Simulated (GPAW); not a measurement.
Two runs on KMgH3 (Pm-3m).

```xyz
5
Lattice="4.0250 0.0000 0.0000 0.0000 4.0250 0.0000 0.0000 0.0000 4.0250" Properties=species:S:1:pos:R:3 pbc="T T T"
K     0.0000    0.0000    0.0000
Mg    2.0125    2.0125    2.0125
H     0.0000    2.0125    2.0125
H     2.0125    0.0000    2.0125
H     2.0125    2.0125    0.0000
```

The cell and positions come from the Crystallography Open Database and are kept as given unless a step says otherwise.

The first (GPAW, G0W0 on LDA, PAW, 4×4×4 mesh, 194 bands, screening to 120 eV, Godby-Needs plasmon pole) moved the gap on the mesh from 2.06 eV to 4.37 eV.

**Question.** What gap does the second give (GPAW, one-shot PBE0 on LDA, PAW, 4×4×4 mesh, static)?

4.19 eV, that is −0.18 eV from the first. A hybrid holds a fixed share of exchange, and no screening is computed.

The 4×4×4 mesh is coarse for this cell, which bears on the long-range parts of exchange and screening.

Measured cost of this study's runs, whether or not they are used above (GPAW, KMgH3, 5 atoms, cutoff 600 eV), all on 4 MPI ranks of Arm Neoverse V1, shared host:

| run | level | k-mesh | bands | screening cutoff | frequencies | wall time |
| --- | --- | --- | --- | --- | --- | --- |
| SCF | LDA | 6×6×6 | – | – | – | 7.5 s |
| states at fixed density | LDA | 4×4×4 | 428 | – | – | 38 s |
| G0W0 | LDA | 4×4×4 | 194 | 120 eV | plasmon pole | 92 s |
| hybrid levels | PBE0 on LDA | 4×4×4 | – | – | – | 4.9 s |

Each time is that of one step. Some steps read the files of earlier runs, which need not all be listed here.

[Paths, hosts, dates, memory and timing lines, banners, echoed tables and standing remarks are left out of the program output.]

[Logs are printed without paths, hosts, clocks, repeated set-up lines and the standing remarks that a program may print on its own settings, such as how far it seeks lower states.]

[Runs of the session that timed out or met a known fault of the program may be left out.]

[Hosts, paths, dates, database ids (printed as entryN), source tags and the programs' standing remarks are cut or masked in the printed files.]
